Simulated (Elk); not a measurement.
## Energy-loss spectra of AgI at finite momentum

What would EELS show for AgI at finite q? The cell comes from an older database entry, whose edges can differ from later determinations, mostly by under a per cent.

Method: DFT, PBE, all-electron APW+lo, Dirac cores, scalar-relativistic bands, RPA, finite momentum transfer, in Elk 11.2.3 (patched build).

The database entry behind the starting cell differs from later determinations by our own check (about 0.3 % short), so it need not match the best structure at ambient conditions.

## (1) The starting structure

Symmetry: F-43m, No. 216, cubic system. The conventional cell has a = 6.473 Å, b = 6.473 Å, c = 6.473 Å, α = 90.00°, β = 90.00°, γ = 90.00°. I has 4 Ag at 2.80 Å nearest. Ag has 4 I at 2.80 Å nearest. Farther neighbours and most contacts between anions are not listed.

Coordinates:

```cif
data_structure
_symmetry_space_group_name_H-M 'F-43m'
_symmetry_Int_Tables_number 216
_cell_length_a 6.4730
_cell_length_b 6.4730
_cell_length_c 6.4730
_cell_angle_alpha 90.000
_cell_angle_beta 90.000
_cell_angle_gamma 90.000
_cell_volume 271.22
loop_
_atom_site_label
_atom_site_type_symbol
_atom_site_symmetry_multiplicity
_atom_site_Wyckoff_symbol
_atom_site_fract_x
_atom_site_fract_y
_atom_site_fract_z
_atom_site_occupancy
I1 I 4 c 0.25000 0.25000 0.25000 1
Ag1 Ag 4 a 0.00000 0.00000 0.00000 1
```

## (2) Ground state

First the ground state: is it a metal or has it a gap?

This step: DFT, PBE, all-electron APW+lo, Dirac cores, scalar-relativistic bands, ground state (Elk 11.2.3 (patched build)).

File elk.in:

```
tasks
  0
  120

xctype
  20

nempty
  14

lorbcnd
  .true.

rgkmax
  7.0

swidth
  0.0018375

maxscl
  100

epsengy
  1e-05

sppath
  './'

avec
  0.000000000000 6.116098602351 6.116098602351
  6.116098602351 0.000000000000 6.116098602351
  6.116098602351 6.116098602351 0.000000000000

atoms
  2
  'I.in'
  1
  0.750000000000 0.750000000000 0.750000000000   0.000 0.000 0.000
  'Ag.in'
  1
  0.000000000000 0.000000000000 0.000000000000   0.000 0.000 0.000

ngridk
  9 9 9
```

Launch:

```
OMP_NUM_THREADS=4 elk
```

Numbers of over 12 decimals in the logs are rounded to 6 here.

What it wrote:

```text
┌─────────────────────────┐
│ Elk code version 11.2.3 │
└─────────────────────────┘

All units are atomic (Hartree, Bohr, etc.)

┌─────────────────────────────────────────────────┐
│ Ground-state run starting from atomic densities │
└─────────────────────────────────────────────────┘

Lattice vectors :
   0.000000000       6.116098602       6.116098602
   6.116098602       0.000000000       6.116098602
   6.116098602       6.116098602       0.000000000

Reciprocal lattice vectors :
 -0.5136595823      0.5136595823      0.5136595823
[...]
interstitial                :    3.131035247
 muffin-tins (core leakage)
  species : 1 (I)
   atom 1                    :    50.96176168     (  0.1999055798E-03)
  species : 2 (Ag)
   atom 1                    :    45.90720308     ( -0.3322608286E-06)
 total in muffin-tins        :    96.86896475
 total calculated charge     :    99.99963879
 total charge                :    100.0000000
 error                       :   0.3612050117E-03

┌──────────────────────────────┐
│ Self-consistent loop stopped │
└──────────────────────────────┘

Warning : core states of species 1 leak from the muffin-tin :   0.1999055798E-03

Wrote STATE.OUT
[key lines of the parts left out:]
total energy                :     -12436.376156131
```

The job ended after 16 s (4 threads of Arm Neoverse V2, shared host; peak memory 0.12 GiB; 56 s of CPU time).

Numbers from this step:

```
total energy           : -12436 Ha
Fermi energy           : 3.131 eV
DOS at the Fermi level : 5.87e-7 states/eV/cell
gap on the k-mesh      : 1.311 eV
direct gap on the mesh : 1.311 eV
```

There is a gap, 1.31 eV on this mesh (points off the mesh can give less).

## (3) Loss at finite momentum

At finite momentum transfer the loss function −Im 1/ε shows plasmons and single-particle transitions.

This step: DFT, PBE, all-electron APW+lo, Dirac cores, scalar-relativistic bands, RPA, finite momentum transfer (Elk 11.2.3 (patched build)).

elk.in, as its differences from that of step 2:

```diff
@@ -1,4 +1,12 @@
 tasks
-  0
-  120
+  320
+
+fxctype
+  1
+
+gmaxrf
+  2.2
+
+vecql
+  0.222222222222 0.000000000000 0.000000000000
 
@@ -17,9 +25,7 @@
 swidth
-  0.0018375
+  0.0036749
 
-maxscl
-  100
-
-epsengy
-  1e-05
+wplot
+  400 100 0
+  0.0 1.10248
```

Launch:

```
OMP_NUM_THREADS=4 elk
```

What it wrote:

```text
┌─────────────────────────────────┐
│ Elk code version 11.2.3 started │
└─────────────────────────────────┘

Info(readinput): the functional depends on the density's gradient
 muffin-tin radial points multiplied by    2.00000
 (not where nrmtscf is given)

┌────────────────────┐
│ Current task : 320 │
└────────────────────┘

Info(findsymcrys): atomic basis shift (lattice) :
  0.2500000000      0.2500000000      0.2500000000
See GEOMETRY.OUT for new atomic positions

Info(tddftlr):
 Dielectric tensor written to EPSILON_TDDFT.OUT
 Inverse written to EPSINV_TDDFT.OUT
 q-vector (lattice coordinates) :
  0.2222222222       0.000000000       0.000000000
 q-vector length :   0.1977076654

┌──────────────────┐
│ Elk code stopped │
└──────────────────┘
```

Elapsed: 4.2 min, on 4 threads; peak memory 0.17 GiB.

Read-outs, printed or worked out from the files:

| Item | Value |
| --- | --- |
| centre of weight of the strongest loss peak in the window | 17.45 eV |

The loss function −Im 1/ε(q,E), q = 0.37 Å⁻¹ has structure finer than the step of the table below, so its rows give means over 1 eV, whole bins alone (the curve runs from 0.075 to 27.7 eV). Peaks (eV: height): 12.8: 1.00, 18.2: 1.19, 20.2: 1.03.

|q| = 0.37 Å⁻¹. The momentum lies along (-0.58, 0.58, 0.58); shown as far as the bands summed reach, 28 eV. The loss function −Im 1/ε(q,E), q = 0.37 Å⁻¹ by energy loss; means over each step:

energy loss (eV), loss function −Im 1/ε(q,E), q = 0.37 Å⁻¹ and a bar:
```
        1       0.00 
        2       0.01 
        3       0.03 #
        4       0.07 ##
        5       0.11 ###
        6       0.15 ####
        7       0.16 ####
        8       0.23 ######
        9       0.40 ###########
       10       0.48 #############
       11       0.57 ################
       12       0.84 #######################
       13       0.94 ##########################
       14       0.89 ########################
       15       0.79 ######################
       16       0.89 #########################
       17       1.01 ############################
       18       1.09 ##############################
       19       0.88 ########################
       20       0.97 ###########################
       21       0.89 ########################
       22       0.84 #######################
       23       0.76 #####################
       24       0.64 ##################
       25       0.56 ###############
       26       0.48 #############
       27       0.47 #############
```

## (4) Results

```yaml
centre_of_weight_of_the_strongest_loss_peak_in_the_window: 17.4 eV
```

**Reading.** At q = 0.37 Å⁻¹ the loss function has distinct maxima near 12.8 eV, 18.2 eV, 19.7 eV and 20.2 eV. Heights and fine structure depend on the k-mesh and the broadening typed. Spin-orbit coupling is left out although heavy atoms are present. The window ends at 28 eV, and stronger loss can lie above it. Excitons are missing, and the PBE gap shifts the onset of loss.

[Machine, clock and banner lines and Python warnings are left out of the logs.]

[Logs are printed without paths, hosts, clocks, repeated set-up lines and the standing remarks that a program may print on its own settings, such as how far it seeks lower states.]

[Hosts, paths, dates, database ids (printed as entryN), source tags and the programs' standing remarks are cut or masked in the printed files.]
